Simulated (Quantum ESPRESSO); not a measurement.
# AlAs under biaxial strain, [001] free, part 4 of 4

How do the gap, the valleys and the masses of AlAs change in a film strained to its substrate, grown along [001]? The cell was relaxed beforehand at this level; its volume lies 3.6 % over that of the starting entry.

Quantum ESPRESSO 7.5; DFT PBE, spin-orbit coupling, plane waves, PseudoDojo fully relativistic norm-conserving pseudopotentials, table fr-pbe-0.4-standard.

So far. Step 18 (Cell, strain +3 %): With a free strain of -2.87 %, built into this cell, the stress on the free axis is gone.

### Step 22. Band edges, strain -3 %

A run of this session that gave no result, listed at the end.

The input, bands.in:

```
&CONTROL
  verbosity = 'high'
  calculation = 'bands'
  prefix      = 'x'
  outdir      = './tmp'
  pseudo_dir  = './pseudo'
/
&SYSTEM
  nbnd = 34
  ibrav       = 0
  nat         = 2
  ntyp        = 2
  ecutwfc     = 84.0
  occupations = 'smearing'
  smearing    = 'gaussian'
  degauss     = 0.001
  noncolin    = .true.
  lspinorb    = .true.
/
&ELECTRONS
  diago_full_acc = .true.
  diago_thr_init = 1.0d-9
  conv_thr         = 1.0d-10
  mixing_beta      = 0.7
  electron_maxstep = 100
/
ATOMIC_SPECIES
 Al     26.9815  Al.upf
 As     74.9216  As.upf
CELL_PARAMETERS angstrom
     0.000000000    2.778250420    2.942985011
     2.778250420    0.000000000    2.942985011
     2.778250420    2.778250420    0.000000000
ATOMIC_POSITIONS crystal
 Al     0.000000000   0.000000000   0.000000000
 As     0.750000000   0.750000000   0.750000000
K_POINTS crystal
 265
   0.000000000  0.500000000  0.500000000 1
   0.000000000  0.517686892  0.517686892 1
   0.017686892  0.500000000  0.517686892 1
   0.018735624  0.518735624  0.500000000 1
   0.012506521  0.512506521  0.525013042 1
  -0.012506521  0.512506521  0.500000000 1
   0.013248087  0.525754608  0.512506521 1
  -0.013248087  0.499258434  0.512506521 1
      [... 257 more points cut here ...]
```

Run with:

```console
OMP_NUM_THREADS=1 mpirun -n 4 pw.x -nk 4 -in bands.in > bands.out
```

The log of the run:

```text
[banner, memory and clock lines left out]
Program PWSCF v.7.5

     Atomic positions and unit cell read from directory:
     ./tmp/x.save/

     Message from routine setup:
     using ibrav=0 with symmetry is DISCOURAGED, use correct ibrav instead

     G-vector sticks info

     bravais-lattice index     =            0
     lattice parameter (alat)  =       7.6481  a.u.
     unit-cell volume          =     306.5896 (a.u.)^3
     number of atoms/cell      =            2
     number of atomic types    =            2
     number of electrons       =        18.00
     number of Kohn-Sham states=           34
     kinetic-energy cutoff     =      84.0000  Ry
     charge density cutoff     =     336.0000  Ry
     Exchange-correlation= PBE
                           (   1   4   3   4   0   0   0)
     Non magnetic calculation with spin-orbit

     celldm(1)=   7.648102  celldm(2)=   0.000000  celldm(3)=   0.000000
     celldm(4)=   0.000000  celldm(5)=   0.000000  celldm(6)=   0.000000

     crystal axes: (cart. coord. in units of alat)
               a(1) = (   0.000000   0.686462   0.727166 )
               a(2) = (   0.686462   0.000000   0.727166 )
               a(3) = (   0.686462   0.686462   0.000000 )

     reciprocal axes: (cart. coord. in units 2 pi/alat)
               b(1) = ( -0.728372  0.728372  0.687601 )
               b(2) = (  0.728372 -0.728372  0.687601 )
               b(3) = (  0.728372  0.728372 -0.687601 )

     PseudoPot. # 1 for Al read from file:
     ./pseudo/Al.upf
     Pseudo is Norm-conserving + core correction, Zval =  3.0
     Using radial grid of 1876 points, 10 beta functions with:
                l(1) =   0
                l(2) =   0
                l(3) =   1
[...]
PseudoPot. # 2 for As read from file:
     ./pseudo/As.upf
     Pseudo is Norm-conserving + core correction, Zval = 15.0
     Using radial grid of 1358 points, 10 beta functions with:
[...]
l(9) =   2
               l(10) =   2

     atomic species   valence    mass     pseudopotential
     Al                3.00    26.98150     Al( 1.00)
     As               15.00    74.92160     As( 1.00)

      8 Sym. Ops. (no inversion) found

   Cartesian axes

     site n.     atom                  positions (alat units)
         1        Al     tau(   1) = (   0.0000000   0.0000000   0.0000000  )
         2        As     tau(   2) = (   1.0296933   1.0296933   1.0907483  )

   Crystallographic axes

     site n.     atom                  positions (cryst. coord.)
         1        Al     tau(   1) = (  0.0000000  0.0000000  0.0000000  )
         2        As     tau(   2) = (  0.7500000  0.7500000  0.7500000  )

     number of k points=   265  Gaussian smearing, width (Ry)=  0.0010
                       cart. coord. in units 2pi/alat
        k(    1) = (   0.7283723   0.0000000   0.0000000), wk =   0.0037736
        k(    2) = (   0.7541375  -0.0000000   0.0000000), wk =   0.0037736
        k(    3) = (   0.7283723   0.0257653   0.0000000), wk =   0.0037736
[...]
[...]

                       cryst. coord.
[...]
k(    5) = (   0.0125065   0.5125065   0.5250130), wk =   0.0037736
        k(    6) = (  -0.0125065   0.5125065   0.5000000), wk =   0.0037736
        [...]

     Dense  grid:    31925 G-vectors     FFT dimensions: (  45,  45,  45)

     Dynamical RAM for                 wfc:       4.14 MB

     Dynamical RAM for     wfc (w. buffer):       4.14 MB

     Dynamical RAM for           str. fact:       0.97 MB

     Dynamical RAM for           local pot:       0.00 MB

     Dynamical RAM for          nlocal pot:       4.14 MB

     Dynamical RAM for                qrad:       7.71 MB

     Dynamical RAM for          rho,v,vnew:      14.19 MB

     Dynamical RAM for           G-vectors:       2.07 MB

     Dynamical RAM for          h,s,v(r/c):       0.21 MB

     Dynamical RAM for          <psi|beta>:       0.07 MB

     Dynamical RAM for                 psi:       8.27 MB

     Dynamical RAM for                hpsi:       8.27 MB

     Dynamical RAM for      wfcinit/wfcrot:       6.23 MB

     The potential is recalculated from file :
     ./tmp/x.save/charge-density

     Starting wfcs are   26 randomized atomic wfcs +    8 random wfcs

     Band Structure Calculation
     Davidson diagonalization with overlap

     Computing kpt #:     1  of    67 on this pool

     Computing kpt #:     2  of    67 on this pool

     Computing kpt #:     3  of    67 on this pool

[...]
Computing kpt #:    63  of    67 on this pool

     Computing kpt #:    64  of    67 on this pool
```

It took 7.3 min on 4 MPI ranks of Intel Xeon at 2.80GHz (Skylake/Cascade Lake), shared host; peak memory 0.12 GiB.

The run was cut off at its time limit.

### Step 23. Bands along a path

A run of this session that gave no result, listed at the end.

The input, bands.in:

```
&CONTROL
  verbosity = 'high'
  calculation = 'bands'
  prefix      = 'x'
  outdir      = './tmp'
  pseudo_dir  = './pseudo'
/
&SYSTEM
  nbnd = 34
  ibrav       = 0
  nat         = 2
  ntyp        = 2
  ecutwfc     = 84.0
  occupations = 'smearing'
  smearing    = 'gaussian'
  degauss     = 0.001
  noncolin    = .true.
  lspinorb    = .true.
/
&ELECTRONS
  diago_full_acc = .true.
  diago_thr_init = 1.0d-9
  conv_thr         = 1.0d-10
  mixing_beta      = 0.7
  electron_maxstep = 100
/
ATOMIC_SPECIES
 Al     26.9815  Al.upf
 As     74.9216  As.upf
CELL_PARAMETERS angstrom
     0.000000000    2.950100962    2.781937648
     2.950100962    0.000000000    2.781937648
     2.950100962    2.950100962    0.000000000
ATOMIC_POSITIONS crystal
 Al     0.000000000   0.000000000   0.000000000
 As     0.750000000   0.750000000   0.750000000
K_POINTS crystal
 76
   0.000000000  0.000000000  0.000000000 1
   0.000000000  0.062500000  0.062500000 1
   0.000000000  0.125000000  0.125000000 1
   0.000000000  0.187500000  0.187500000 1
   0.000000000  0.250000000  0.250000000 1
   0.000000000  0.312500000  0.312500000 1
   0.000000000  0.375000000  0.375000000 1
   0.000000000  0.437500000  0.437500000 1
      [... 68 more points cut here ...]
```

The log of the run:

```text
[banner, memory and clock lines left out]
Program PWSCF v.7.5

     Atomic positions and unit cell read from directory:
     ./tmp/x.save/

     Message from routine setup:
     using ibrav=0 with symmetry is DISCOURAGED, use correct ibrav instead

     G-vector sticks info

     bravais-lattice index     =            0
     lattice parameter (alat)  =       7.6627  a.u.
     unit-cell volume          =     326.7742 (a.u.)^3
     number of atoms/cell      =            2
     number of atomic types    =            2
     number of electrons       =        18.00
     number of Kohn-Sham states=           34
     kinetic-energy cutoff     =      84.0000  Ry
     charge density cutoff     =     336.0000  Ry
     Exchange-correlation= PBE
                           (   1   4   3   4   0   0   0)
     Non magnetic calculation with spin-orbit

     celldm(1)=   7.662664  celldm(2)=   0.000000  celldm(3)=   0.000000
     celldm(4)=   0.000000  celldm(5)=   0.000000  celldm(6)=   0.000000

     crystal axes: (cart. coord. in units of alat)
               a(1) = (   0.000000   0.727538   0.686067 )
               a(2) = (   0.727538   0.000000   0.686067 )
               a(3) = (   0.727538   0.727538   0.000000 )

     reciprocal axes: (cart. coord. in units 2 pi/alat)
               b(1) = ( -0.687249  0.687249  0.728792 )
               b(2) = (  0.687249 -0.687249  0.728792 )
               b(3) = (  0.687249  0.687249 -0.728792 )

     PseudoPot. # 1 for Al read from file:
     ./pseudo/Al.upf
     Pseudo is Norm-conserving + core correction, Zval =  3.0
     Using radial grid of 1876 points, 10 beta functions with:
                l(1) =   0
                l(2) =   0
                l(3) =   1
[...]
PseudoPot. # 2 for As read from file:
     ./pseudo/As.upf
     Pseudo is Norm-conserving + core correction, Zval = 15.0
     Using radial grid of 1358 points, 10 beta functions with:
[...]
l(9) =   2
               l(10) =   2

     atomic species   valence    mass     pseudopotential
     Al                3.00    26.98150     Al( 1.00)
     As               15.00    74.92160     As( 1.00)

      8 Sym. Ops. (no inversion) found

   Cartesian axes

     site n.     atom                  positions (alat units)
         1        Al     tau(   1) = (   0.0000000   0.0000000   0.0000000  )
         2        As     tau(   2) = (   1.0913077   1.0913077   1.0291004  )

   Crystallographic axes

     site n.     atom                  positions (cryst. coord.)
         1        Al     tau(   1) = (  0.0000000  0.0000000  0.0000000  )
         2        As     tau(   2) = (  0.7500000  0.7500000  0.7500000  )

     number of k points=    76  Gaussian smearing, width (Ry)=  0.0010
                       cart. coord. in units 2pi/alat
        k(    1) = (   0.0000000   0.0000000   0.0000000), wk =   0.0131579
        k(    2) = (   0.0859061   0.0000000   0.0000000), wk =   0.0131579
        k(    3) = (   0.1718122   0.0000000   0.0000000), wk =   0.0131579
[...]
[...]

                       cryst. coord.
[...]
k(    5) = (   0.0000000   0.2500000   0.2500000), wk =   0.0131579
        k(    6) = (   0.0000000   0.3125000   0.3125000), wk =   0.0131579
        [...]

     Dense  grid:    34051 G-vectors     FFT dimensions: (  45,  45,  45)

     Dynamical RAM for                 wfc:       4.41 MB

     Dynamical RAM for     wfc (w. buffer):       4.41 MB

     Dynamical RAM for           str. fact:       1.04 MB

     Dynamical RAM for           local pot:       0.00 MB

     Dynamical RAM for          nlocal pot:       4.41 MB

     Dynamical RAM for                qrad:       7.71 MB

     Dynamical RAM for          rho,v,vnew:      14.58 MB

     Dynamical RAM for           G-vectors:       2.21 MB

     Dynamical RAM for          h,s,v(r/c):       0.21 MB

     Dynamical RAM for          <psi|beta>:       0.07 MB

     Dynamical RAM for                 psi:       8.82 MB

     Dynamical RAM for                hpsi:       8.82 MB

     Dynamical RAM for      wfcinit/wfcrot:       6.64 MB

     The potential is recalculated from file :
     ./tmp/x.save/charge-density

     Starting wfcs are   26 randomized atomic wfcs +    8 random wfcs

     Band Structure Calculation
     Davidson diagonalization with overlap

     Computing kpt #:     1  of    19 on this pool

     Computing kpt #:     2  of    19 on this pool

     Computing kpt #:     3  of    19 on this pool

[...]
Computing kpt #:    18  of    19 on this pool

     Computing kpt #:    19  of    19 on this pool
```

It took 71 s on 4 MPI ranks; peak memory 0.12 GiB.

The run was cut off at its time limit.

### Step 24. Band edges, strain +3 %

A run of this session that gave no result, listed at the end.

bands.in: that of step 23 with these lines changed.

```diff
@@ -37,11 +37,11 @@
 K_POINTS crystal
- 76
-   0.000000000  0.000000000  0.000000000 1
-   0.000000000  0.062500000  0.062500000 1
-   0.000000000  0.125000000  0.125000000 1
-   0.000000000  0.187500000  0.187500000 1
-   0.000000000  0.250000000  0.250000000 1
-   0.000000000  0.312500000  0.312500000 1
-   0.000000000  0.375000000  0.375000000 1
-   0.000000000  0.437500000  0.437500000 1
-      [... 68 more points cut here ...]
+ 212
+   0.000000000  0.500000000  0.500000000 1
+   0.000000000  0.518780926  0.518780926 1
+   0.018780926  0.500000000  0.518780926 1
+   0.017710365  0.517710365  0.500000000 1
+   0.013280120  0.513280120  0.526560240 1
+  -0.013280120  0.513280120  0.500000000 1
+   0.012523119  0.525803239  0.513280120 1
+  -0.012523119  0.500757001  0.513280120 1
+      [... 204 more points cut here ...]
```

The log of the run:

```text
[banner, memory and clock lines left out]
Program PWSCF v.7.5

     Atomic positions and unit cell read from directory:
     ./tmp/x.save/

     Message from routine setup:
     using ibrav=0 with symmetry is DISCOURAGED, use correct ibrav instead

     G-vector sticks info

     bravais-lattice index     =            0
     lattice parameter (alat)  =       7.6627  a.u.
     unit-cell volume          =     326.7742 (a.u.)^3
     number of atoms/cell      =            2
     number of atomic types    =            2
     number of electrons       =        18.00
     number of Kohn-Sham states=           34
     kinetic-energy cutoff     =      84.0000  Ry
     charge density cutoff     =     336.0000  Ry
     Exchange-correlation= PBE
                           (   1   4   3   4   0   0   0)
     Non magnetic calculation with spin-orbit

     celldm(1)=   7.662664  celldm(2)=   0.000000  celldm(3)=   0.000000
     celldm(4)=   0.000000  celldm(5)=   0.000000  celldm(6)=   0.000000

     crystal axes: (cart. coord. in units of alat)
               a(1) = (   0.000000   0.727538   0.686067 )
               a(2) = (   0.727538   0.000000   0.686067 )
               a(3) = (   0.727538   0.727538   0.000000 )

     reciprocal axes: (cart. coord. in units 2 pi/alat)
               b(1) = ( -0.687249  0.687249  0.728792 )
               b(2) = (  0.687249 -0.687249  0.728792 )
               b(3) = (  0.687249  0.687249 -0.728792 )

     PseudoPot. # 1 for Al read from file:
     ./pseudo/Al.upf
     Pseudo is Norm-conserving + core correction, Zval =  3.0
     Using radial grid of 1876 points, 10 beta functions with:
                l(1) =   0
                l(2) =   0
                l(3) =   1
[...]
PseudoPot. # 2 for As read from file:
     ./pseudo/As.upf
     Pseudo is Norm-conserving + core correction, Zval = 15.0
     Using radial grid of 1358 points, 10 beta functions with:
[...]
l(9) =   2
               l(10) =   2

     atomic species   valence    mass     pseudopotential
     Al                3.00    26.98150     Al( 1.00)
     As               15.00    74.92160     As( 1.00)

      8 Sym. Ops. (no inversion) found

   Cartesian axes

     site n.     atom                  positions (alat units)
         1        Al     tau(   1) = (   0.0000000   0.0000000   0.0000000  )
         2        As     tau(   2) = (   1.0913077   1.0913077   1.0291004  )

   Crystallographic axes

     site n.     atom                  positions (cryst. coord.)
         1        Al     tau(   1) = (  0.0000000  0.0000000  0.0000000  )
         2        As     tau(   2) = (  0.7500000  0.7500000  0.7500000  )

     number of k points=   212  Gaussian smearing, width (Ry)=  0.0010
                       cart. coord. in units 2pi/alat
        k(    1) = (   0.6872489   0.0000000   0.0000000), wk =   0.0047170
        k(    2) = (   0.7130632   0.0000000   0.0000000), wk =   0.0047170
        k(    3) = (   0.6872489   0.0258143  -0.0000000), wk =   0.0047170
[...]
[...]

                       cryst. coord.
[...]
k(    5) = (   0.0132801   0.5132801   0.5265602), wk =   0.0047170
        k(    6) = (  -0.0132801   0.5132801   0.5000000), wk =   0.0047170
        [...]

     Dense  grid:    34051 G-vectors     FFT dimensions: (  45,  45,  45)

     Dynamical RAM for                 wfc:       4.41 MB

     Dynamical RAM for     wfc (w. buffer):       4.41 MB

     Dynamical RAM for           str. fact:       1.04 MB

     Dynamical RAM for           local pot:       0.00 MB

     Dynamical RAM for          nlocal pot:       4.41 MB

     Dynamical RAM for                qrad:       7.71 MB

     Dynamical RAM for          rho,v,vnew:      14.58 MB

     Dynamical RAM for           G-vectors:       2.21 MB

     Dynamical RAM for          h,s,v(r/c):       0.21 MB

     Dynamical RAM for          <psi|beta>:       0.07 MB

     Dynamical RAM for                 psi:       8.82 MB

     Dynamical RAM for                hpsi:       8.82 MB

     Dynamical RAM for      wfcinit/wfcrot:       6.64 MB

     The potential is recalculated from file :
     ./tmp/x.save/charge-density

     Starting wfcs are   26 randomized atomic wfcs +    8 random wfcs

     Band Structure Calculation
     Davidson diagonalization with overlap

     Computing kpt #:     1  of    53 on this pool

     Computing kpt #:     2  of    53 on this pool

     Computing kpt #:     3  of    53 on this pool

[...]
Computing kpt #:    29  of    53 on this pool

     Computing kpt #:    30  of    53 on this pool
```

Wall time 1.9 min (4 MPI ranks); peak memory 0.12 GiB.

The run was cut off at its time limit.

### Step 25. Summary of results

```yaml
strain_minus_2: gap 1.232 eV, electron conductivity mass 0.325 mₑ
strain_minus_1: gap 1.317 eV, electron conductivity mass 0.323 mₑ
strain_minus_0p5: gap 1.357 eV, electron conductivity mass 0.322 mₑ
strain_plus_0: gap 1.398 eV, electron conductivity mass 0.321 mₑ
strain_plus_0p5: gap 1.361 eV, electron conductivity mass 0.327 mₑ
strain_plus_1: gap 1.322 eV, electron conductivity mass 0.333 mₑ
strain_plus_2: gap 1.242 eV, electron conductivity mass 0.347 mₑ
```

**Reading.** Under compression the gap changes by -83 meV for each per cent of compression (line through 4 points, worst residual 1 meV). Under tension the gap changes by -78 meV for each per cent of tension (line through 4 points, worst residual 1 meV). At small strain the free axis responds with -0.94 times the imposed strain, which is −2C12/C11 in a cubic crystal. The strain splits the valence top: the next level lies 58 meV below it at -1 % and 66 meV below it at +1 %. The structure type is kept, and no dislocations or phase changes relieve the strain. The electron mass in the table averages three directions; which valleys are lowest decides the masses in and across the plane. Masses in the series are curvatures where the edge is a single band and thermal averages where it is degenerate or crowded, so they are not all alike in kind. Semilocal functionals usually give gaps that are too small, and light masses that are too light along with them.

[Launcher and loader lines and one remark on files are left out of these logs.]

[Logs are printed without paths, hosts, clocks, repeated set-up lines and the standing remarks that a program may print on its own settings, such as how far it seeks lower states.]

[Hosts, paths, dates, database ids (printed as entryN), source tags and the programs' standing remarks are cut or masked in the printed files.]
